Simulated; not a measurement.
# The substitutional impurity Be_Al in AlN (F-43m) at charge −1

One charge state (−1) of a substitutional impurity in AlN (F-43m), run in a cell of 54 host atoms with 1 Al taken out and 1 Be put in.

Program: an electronic-structure code. Level of theory: plane-wave PAW DFT, r2SCAN; relaxation and single points of a defect supercell at fixed charge in a uniform background. Results are calculated unless marked as measured.

## Step 1: Set-up

The cell holds 54 atoms: 26 Al, 27 N and 1 Be. Cell: a = 9.269 Å, b = 9.269 Å, c = 9.269 Å, α = 60.0°, β = 60.0°, γ = 60.0°. It derives from AlN (space group F-43m). Nearest the centre at fractional (0.333, 0.667, 0.667): Be35 at 0.00 Å, N34 at 1.89 Å, N30 at 1.89 Å, N18 at 1.89 Å, N36 at 1.89 Å, Al23 at 3.09 Å, Al31 at 3.09 Å, Al5 at 3.09 Å. The cell carries charge −1.

Structure file:

```xyz
54
Lattice="0.0000 6.5542 6.5542 6.5542 0.0000 6.5542 6.5542 6.5542 0.0000" Properties=species:S:1:pos:R:3 pbc="T T T"
Al    0.0000    0.0000    0.0000
N     1.0924    1.0924    1.0924
Al    2.1847    2.1847    0.0000
N     3.2771    3.2771    1.0924
Al    4.3695    4.3695    0.0000
N     5.4618    5.4618    1.0924
Al    2.1847    0.0000    2.1847
N     3.2771    1.0924    3.2771
Al    4.3695    2.1847    2.1847
N     5.4618    3.2771    3.2771
Al    6.5542    4.3695    2.1847
N     7.6466    5.4618    3.2771
Al    4.3695    0.0000    4.3695
N     5.4618    1.0924    5.4618
Al    6.5542    2.1847    4.3695
N     7.6466    3.2771    5.4618
Al    8.7389    4.3695    4.3695
N     9.8313    5.4618    5.4618
Al    0.0000    2.1847    2.1847
N     1.0924    3.2771    3.2771
Al    2.1847    4.3695    2.1847
N     3.2771    5.4618    3.2771
Al    4.3695    6.5542    2.1847
N     5.4618    7.6466    3.2771
Al    2.1847    2.1847    4.3695
N     3.2771    3.2771    5.4618
Al    4.3695    4.3695    4.3695
N     5.4618    5.4618    5.4618
Al    6.5542    6.5542    4.3695
N     7.6466    7.6466    5.4618
Al    4.3695    2.1847    6.5542
N     5.4618    3.2771    7.6466
Al    6.5542    4.3695    6.5542
N     7.6466    5.4618    7.6466
Be    8.7389    6.5542    6.5542
N     9.8313    7.6466    7.6466
Al    0.0000    4.3695    4.3695
N     1.0924    5.4618    5.4618
Al    2.1847    6.5542    4.3695
N     3.2771    7.6466    5.4618
Al    4.3695    8.7389    4.3695
N     5.4618    9.8313    5.4618
Al    2.1847    4.3695    6.5542
N     3.2771    5.4618    7.6466
Al    4.3695    6.5542    6.5542
N     5.4618    7.6466    7.6466
Al    6.5542    8.7389    6.5542
N     7.6466    9.8313    7.6466
Al    4.3695    4.3695    8.7389
N     5.4618    5.4618    9.8313
Al    6.5542    6.5542    8.7389
N     7.6466    7.6466    9.8313
Al    8.7389    8.7389    8.7389
N     9.8313    9.8313    9.8313
```

The host's dielectric constants go in as inputs: 4.64 for the electrons alone, 8.51 with the ions, computed on the host (DFPT, PBEsol, on the r2SCAN cell), and a cell off the functional's own equilibrium shifts the ionic part.

The cell's shortest repeat is 9.3 Å.

## Step 2: Relaxing the atoms, r2SCAN

Each atom starts 0.05 Å or so off its site in a random direction: a symmetric start keeps its symmetry, and would miss off-centre moves and Jahn–Teller distortions. Forces are taken at one point at (¼, ¼, ¼). The cell holds 1 electron more than the neutral one, with a uniform background that keeps it neutral on the whole.

qm1.relax/input.yaml reads:

```yaml
crystal:
  lattice:
    - [0.0, 2.18472995, 2.18472995]
    - [2.18472995, 0.0, 2.18472995]
    - [2.18472995, 2.18472995, 0.0]
  atoms:
    - { symbol: Al, position: [0.0, 0.0, 0.0] }
    - { symbol: "N", position: [0.25, 0.25, 0.25] }
  supercell: [3, 3, 3]
  defects: [{ substitution: { at: 34, symbol: Be } }]
total_charge: -1
basis:
  ecutwfc: 500
  xc_grid: 2
hamiltonian:
  xc: r2scan
  pseudopotentials: { kind: paw, paw: { folder: soft_1 } }
kpoints:
  mp_grid: { grid: [1, 1, 1], shift: [0.25, 0.25, 0.25] }
scf:
  occupations: { method: fixed }
  max_iter: 80
output:
  forces: true
  charged_corrections: { epsilon: 4.64, static_epsilon: 8.51 }
relax:
  f_tol: 0.02
  max_steps: 80
  random_displacement: { amplitude: 0.05, seed: 4179 }
checkpoint:
  write: "../qm1.relax.run"
  compress: false
  write_wavefunctions: true
  write_every: 100000
```

The run is started by

```console
dft run input.yaml --threads 4 --pin off --max-ram 7536MiB --backend cpu --events-out ev --progress --plain --runs-dir out
```

Numbers of over 12 decimals in the logs are rounded to 6 here.

What it wrote:

```text
[... repeated set-up lines and file paths are left out, and long positions are rounded to six places ...]
Engine: dft, aarch64-unknown-linux-gnu
Pseudopotentials: kind: paw
Pseudopotential: Al, paw, valence charge 3, recommended cutoff 500 eV (meta_gga), soft_1/Al.paw
Pseudopotential: N, paw, valence charge 5, recommended cutoff 500 eV (meta_gga), soft_1/N.paw
Pseudopotential: Be, paw, valence charge 2, recommended cutoff 500 eV (meta_gga), soft_1/Be.paw
Functional definition: r2SCAN
  parameter k0 = 0.174
  parameter k1 = 0.065
  parameter a1 = 4.9479
  exchange = r2scan_x(k0 = k0, k1 = k1, a1 = a1)
  correlation = r2scan_c
Crystal: 54 atoms, lattice volume = 563.102 Å³
Basis set: ecut = 500 eV, 14331 PW (Γ), exchange–correlation on 144×144×144 points (8 copies of the dense FFT grid, shifted against one another)
Bands: 162, of which v1, the nominal top of the filled ones, is band 108 counted from 1 (107 counted from 0)
Symmetry: 1 space group operations
k-points: 1
Non-local potential: Al, projectors of the file, l = 0: 2, l = 1: 2, l = 2: 1
Non-local potential: N, projectors of the file, l = 0: 2, l = 1: 2, l = 2: 1
Non-local potential: Be, projectors of the file, l = 0: 2, l = 1: 2, l = 2: 1
PAW form: soft (Blöchl's): semilocal exchange-correlation on the pseudo side does not see the compensation charge
PAW frozen core: Al, regenerated for the run's functional (the file was generated under x = pbe(κ = 0.804, μ = 0.219515), c = pbe(β = 0.066725))
PAW frozen core: N, regenerated for the run's functional (the file was generated under x = pbe(κ = 0.804, μ = 0.219515), c = pbe(β = 0.066725))
PAW frozen core: Be, regenerated for the run's functional (the file was generated under x = pbe(κ = 0.804, μ = 0.219515), c = pbe(β = 0.066725))
PAW one-centre angular grid: Al, 302 points (default); XC on 160 Gauss nodes
PAW one-centre angular grid: N, 302 points (default); XC on 160 Gauss nodes
PAW one-centre angular grid: Be, 302 points (default); XC on 224 Gauss nodes
Initial density: superposition of atomic densities (chi_scale 0.1, normalization cell, long waves kept (reshape's long-wave potential 0.05 eV rms))
Initial wavefunctions: pseudopotential atomic-orbital guess
Functional: x = r2scan, c = r2scan; τ floored in thin density (d = 2e-4 eV/Å³)
SCF iter   1: F=—  HF=-24631.671996 eV  |F-HF|=—  |Δ(HF+E_count)|=         —  Δρ=1.31e-1  dr2=1.20e2  dr2_τ=1.44e1  ethr=3.10e-3  ⟨swp⟩=5.0  Hψ=525  notcnv=0  defer=50
preconditioner: auto → Resta (q_TF=auto, 2.326 Å⁻¹)  ε∞=3.3  [insulator: Δε(μ)=5.480 eV  Ē_g=15.243 eV  n_scr=112 (ndim 8)  ℏωp=23.0 eV  f_vac=0.000  ε∞_Penn≈3.3]
SCF iter   2: F=—  HF=-24603.210745 eV  |F-HF|=—  |Δ(HF+E_count)|=    2.85e1  Δρ=4.72e-2  dr2=8.54e0  dr2_τ=2.62e0  ethr=3.10e-3  ⟨swp⟩=4.0  Hψ=359  notcnv=0  defer=50
SCF iter   3: F=—  HF=-24605.754122 eV  |F-HF|=—  |Δ(HF+E_count)|=    2.54e0  Δρ=2.38e-2  dr2=2.08e0  dr2_τ=1.14e-1  ethr=3.10e-3  ⟨swp⟩=3.0  Hψ=254  notcnv=0  defer=50
SCF iter   4: F=—  HF=-24606.036229 eV  |F-HF|=—  |Δ(HF+E_count)|=   2.82e-1  Δρ=2.67e-3  dr2=3.37e-2  dr2_τ=4.59e-3  ethr=9.62e-4  ⟨swp⟩=3.0  Hψ=223  notcnv=0  defer=50
SCF iter   5: F=—  HF=-24606.034153 eV  |F-HF|=—  |Δ(HF+E_count)|=   2.08e-3  Δρ=1.06e-3  dr2=5.83e-3  dr2_τ=1.04e-3  ethr=1.56e-5  ⟨swp⟩=2.0  Hψ=257  notcnv=0  defer=52
SCF iter   6: F=—  HF=-24606.033391 eV  |F-HF|=—  |Δ(HF+E_count)|=   7.62e-4  Δρ=2.24e-4  dr2=3.36e-4  dr2_τ=1.61e-5  ethr=2.70e-6  ⟨swp⟩=2.0  Hψ=199  notcnv=0  defer=52
SCF iter   7: F=—  HF=-24606.033442 eV  |F-HF|=—  |Δ(HF+E_count)|=   5.05e-5  Δρ=6.59e-5  dr2=2.21e-5  dr2_τ=3.07e-6  ethr=1.56e-7  ⟨swp⟩=2.0  Hψ=220  notcnv=0  defer=52
SCF iter   8: F=-24606.033438 eV  HF=-24606.033439 eV  |F-HF|=1.09e-6  |Δ(HF+E_count)|=   2.36e-6  Δρ=2.35e-5  dr2=2.94e-6  dr2_τ=3.48e-7  ethr=4.63e-9  ⟨swp⟩=4.0  Hψ=386  notcnv=0
SCF 1 converged in 8 iterations: F = -24606.033438 eV  dr2 = 2.94e-6
  greatest PAW one-centre occupation: 0.798 electrons in one spin orbital (limit 2), on the N atom at site 11 (counted from 0), in its partial waves of l = 0
relax step   1: F+E_penalty+E_count = -24606.03343808 eV  Δ(F+E_penalty+E_count) = +0.000e0 eV  max|allowed force component| = 2.324e0 eV/Å  Δτ_max = 0.0000 Å  (8 SCF iters, dr2 threshold 1.00e-5 eV, accepted)
[... the SCF cycles and remarks between the steps are left out from here to the last step ...]
relax step   2: F+E_penalty+E_count = -24607.47673408 eV  Δ(F+E_penalty+E_count) = -1.443e0 eV  max|allowed force component| = 1.003e0 eV/Å  Δτ_max = 0.0711 Å  (5 SCF iters, dr2 threshold 1.00e-4 eV, accepted)
relax step   3: F+E_penalty+E_count = -24607.93903024 eV  Δ(F+E_penalty+E_count) = -4.623e-1 eV  max|allowed force component| = 6.835e-2 eV/Å  Δτ_max = 0.0428 Å  (5 SCF iters, dr2 threshold 6.29e-5 eV, accepted)
relax step   4: F+E_penalty+E_count = -24607.93929183 eV  Δ(F+E_penalty+E_count) = -2.616e-4 eV  max|allowed force component| = 6.613e-2 eV/Å  Δτ_max = 0.0090 Å  (6 SCF iters, accepted)
SCF iter   1: F=—  HF=-24607.941429 eV  |F-HF|=—  |Δ(HF+E_count)|=         —  Δρ=3.76e-4  dr2=1.17e-3  dr2_τ=2.97e-3  ethr=3.43e-6  ⟨swp⟩=4.0  Hψ=322  notcnv=0  defer=52
SCF iter   2: F=—  HF=-24607.941168 eV  |F-HF|=—  |Δ(HF+E_count)|=   2.61e-4  Δρ=1.95e-4  dr2=2.79e-4  dr2_τ=4.94e-6  ethr=5.41e-7  ⟨swp⟩=3.0  Hψ=253  notcnv=0  defer=52
SCF iter   3: F=—  HF=-24607.941104 eV  |F-HF|=—  |Δ(HF+E_count)|=   6.45e-5  Δρ=5.47e-5  dr2=1.30e-5  dr2_τ=3.11e-6  ethr=1.29e-7  ⟨swp⟩=2.0  Hψ=194  notcnv=0  defer=50
SCF iter   4: F=—  HF=-24607.940849 eV  |F-HF|=—  |Δ(HF+E_count)|=   2.54e-4  Δρ=1.76e-5  dr2=1.35e-6  dr2_τ=1.11e-7  ethr=6.01e-9  ⟨swp⟩=2.0  Hψ=218  notcnv=0  defer=50
SCF iter   5: F=—  HF=-24607.940850 eV  |F-HF|=—  |Δ(HF+E_count)|=   5.01e-7  Δρ=4.43e-6  dr2=1.10e-7  dr2_τ=1.02e-8  ethr=6.25e-10  ⟨swp⟩=2.0  Hψ=194  notcnv=0  defer=50
SCF iter   6: F=-24607.940850 eV  HF=-24607.940850 eV  |F-HF|=3.68e-9  |Δ(HF+E_count)|=   1.30e-8  Δρ=1.26e-6  dr2=8.31e-9  dr2_τ=1.25e-9  ethr=4.63e-11  ⟨swp⟩=3.0  Hψ=382  notcnv=0
SCF 5 converged in 6 iterations: F = -24607.940850 eV  dr2 = 8.31e-9
relax step   5: F+E_penalty+E_count = -24607.94084971 eV  Δ(F+E_penalty+E_count) = -1.558e-3 eV  max|allowed force component| = 1.522e-2 eV/Å  Δτ_max = 0.0042 Å  (6 SCF iters, accepted)
NSCF: frozen V_eff on 1 k-points
the band table was solved once a step of the walk had ended and its energy, with any forces and stress, was formed, with the checks that follow a solve (964 applications of the Hamiltonian). They found nothing against the state; [...]
iter 1 solved again at ethr=3.86e-12 eV; its pass at ethr=3.10e-3 eV (dr2=8.33e-9 eV) is discarded
SCF iter   1: F=—  HF=-24607.940850 eV  |F-HF|=—  |Δ(HF+E_count)|=         —  Δρ=1.26e-6  dr2=8.31e-9  dr2_τ=1.25e-9  ethr=3.86e-12  ⟨swp⟩=1.0  Hψ=453  notcnv=0
SCF iter   2: F=-24607.940850 eV  HF=-24607.940850 eV  |F-HF|=4.51e-10  |Δ(HF+E_count)|=  8.51e-10  Δρ=4.41e-7  dr2=1.02e-9  dr2_τ=1.93e-10  ethr=3.85e-12  ⟨swp⟩=3.0  Hψ=286  notcnv=0
SCF 6 converged in 2 iterations: F = -24607.940850 eV  dr2 = 1.02e-9
NSCF: frozen V_eff on 1 k-points
the band table was solved once a step of the walk had ended and its energy, with any forces and stress, was formed, with the checks that follow a solve (641 applications of the Hamiltonian). They found nothing against the state; [...]
SCF converged after 2 iterations
Free energy (F): -24607.940850 eV
Harris-Foulkes:  -24607.940850 eV  (|F-HF|=4.51e-10)
Internal energy: -24607.940850 eV  (E = F + TS)
E sigma→0 (E₀):  -24607.940850 eV
Fermi energy:    6.794982 eV
--- Per-component energies (eV) ---
  E_band       = 297.399297
  E_kinetic    = 4265.931987
  E_local      = -5693.410259  (includes V_loc(G=0)·N_el)
  E_nonlocal   = 1170.470991
  E_hartree    = 2113.900566
  E_xc         = -2589.284728
  E_vxc        = -3180.453504  (∫ρ·V_xc dr)
  E_paw        = -15920.320502  (= ΣΔE_a)
  E_vpaw       = -662.719162  (= ΣTr[D̂ρ^β])
  E_aug_tail   = -0.000255  (compensation charges beyond the density's cutoff)
  E_vtau       = 169.778383  (kinetic-family band-sum trace: ∫τ·v_τ [+ j·A + Jᵃ·Aᵃ] dr)
  E_ewald      = -7952.855564
  E_core_change = -2.373087  (= ΣΔE_core)
  E_smearing   = -0.000000  (= −TS)
  E_closure    = -0.000000  (closes the sum)
  E_deformation_potential = -17.000260  (in the stress; not in F)
  Σ components = -24607.940850   (vs F -24607.940850, Δ=0.00e0)
--- Forces (eV/Å), atoms counted from 1 ---
  atom   1  Al    -0.01057577     0.00028614    -0.00484710
  atom   2  N      0.00091007    -0.00173153    -0.00490532
  [... 2 atoms left out ...]
  atom   5  Al     0.00002520     0.00170019     0.00072797
  [... 7 atoms left out ...]
  atom  13  Al     0.01103594    -0.00749008     0.00164488
  [... 4 atoms left out ...]
  atom  18  N      0.00346549    -0.00591213    -0.00026723
  [... 4 atoms left out ...]
  atom  23  Al    -0.00102078     0.00651363    -0.00150104
  [... 6 atoms left out ...]
  atom  30  N     -0.00135613    -0.00159638    -0.00365258
  atom  31  Al     0.00778219    -0.00510633     0.00174967
  [... 2 atoms left out ...]
  atom  34  N      0.00456272     0.00025852     0.00436884
  atom  35  Be    -0.00294747     0.00429083    -0.00105787
  atom  36  N      0.00970121    -0.00337389     0.00915777
  [... 16 atoms left out ...]
  atom  53  Al     0.00764584    -0.00236025     0.00221721
  [... 1 atom left out ...]
  max |Σ_I F_I| component: 8.05e-3 eV/Å
--- Charged-cell corrections in eV (Makov–Payne, q = -1.000 e, ε = 8.510) ---
  F (periodic)     = -24607.940850  (uncorrected; the corrections below are reported, never added to it)
  E_corr1          = +0.295917  (monopole, q²α_M/2εL)
  F Makov-Payne    = -24607.644933  (F + E_corr1; no measured alignment; for a localised charge, not one spread in a band: unchecked)
  no potential alignment in this run, which stands beside a crystal: run the host's input off dft write-host-input, and read the two finished runs by dft place-levels (neither reads a slab, a wire or a sheet, whose cell leaves a vacuum)
--- Band table (eV) ---
  k-point 0: bands = ["-9.0366", "-8.2964", "-7.9005", "-7.9002", [... 154 left out ...] "17.7637", "17.8056", "18.5023", "18.6265"]
--- Relaxed structure (5 steps of the walk, 5 accepted, 0 SCFs on fresh bases) ---
  F+E_penalty+E_count = -24607.94084971 eV   max|allowed force component| = 1.522e-2 eV/Å
  atoms:
    - { symbol: Al, position: [0.000251, 0.000112, -0.001109] }
    - { symbol: N, position: [0.083218, 0.084114, 0.082931] }
    [... 2 atoms left out ...]
    - { symbol: Al, position: [0.003037, -0.003998, 0.666638] }
    [... 7 atoms left out ...]
    - { symbol: Al, position: [0.003106, 0.667753, -0.005186] }
    [... 4 atoms left out ...]
    - { symbol: N, position: [0.089147, 0.748828, 0.747669] }
    [... 4 atoms left out ...]
    - { symbol: Al, position: [0.333817, -0.004109, 0.666592] }
    [... 6 atoms left out ...]
    - { symbol: N, position: [0.414867, 0.423078, 0.747712] }
    - { symbol: Al, position: [0.333874, 0.667758, -0.005327] }
    [... 2 atoms left out ...]
    - { symbol: N, position: [0.414906, 0.748819, 0.421871] }
    - { symbol: Be, position: [0.332874, 0.666912, 0.665683] }
    - { symbol: N, position: [0.414857, 0.748726, 0.747596] }
    [... 16 atoms left out ...]
    - { symbol: Al, position: [0.661941, 0.667733, 0.666597] }
    [... 1 atom left out ...]
```

Wall time 46 s (4 threads of Arm Neoverse V1, shared host); peak memory 1.2 GiB; 2.9 min of CPU time.

The steps of the relaxation:

```
step  energy less that of the first step (eV)  largest force component (eV/Å)
   1                                   0.0000                          2.3241
   2                                  -1.4433                          1.0031
   3                                  -1.9056                          0.0684
   4                                  -1.9059                          0.0661
   5                                  -1.9074                          0.0152
```

The atoms that moved most (Å, from the sites as typed, ahead of the random displacement, the mean shift of all atoms taken out):

```
atom      dx      dy      dz  length
 N18  -0.023   0.027   0.027   0.044
 N30   0.027  -0.023   0.027   0.044
 N34   0.026   0.027  -0.023   0.044
 N36  -0.024  -0.023  -0.024   0.041
Al31  -0.028  -0.027   0.007   0.040
Al23  -0.027   0.007  -0.027   0.039
Al53   0.006  -0.027  -0.028   0.039
Al13  -0.027  -0.010   0.024   0.037
```

The largest force component ends at 0.0152 eV/Å, within the tolerance of 0.02 eV/Å. The energy fell by 1.91 eV, counted from the randomly displaced start.

Neighbours of Be35 at the end:

```
atom  distance (Å)
 N18         1.845
 N34         1.845
 N30         1.845
 N36         1.860
Al17         3.048
Al29         3.048
Al33         3.048
Al13         3.054
Al21         3.054
 Al5         3.054
Al47         3.054
Al51         3.054
Al25         3.054
Al23         3.058
Al31         3.058
Al53         3.058
```

[end of part 1 of 2]

[Logs are printed without paths, hosts, clocks, repeated set-up lines and the standing remarks that a program may print on its own settings, such as how far it seeks lower states.]

[Hosts, paths, dates, database ids (printed as entryN), source tags and the programs' standing remarks are cut or masked in the printed files.]

[A defect's name tells the site on which it was built; relaxed atoms can leave that site.]

[For some hosts the program warned that the k-mesh of the response run may be too coarse for force constants and the static dielectric constant; such warnings are not shown here.]
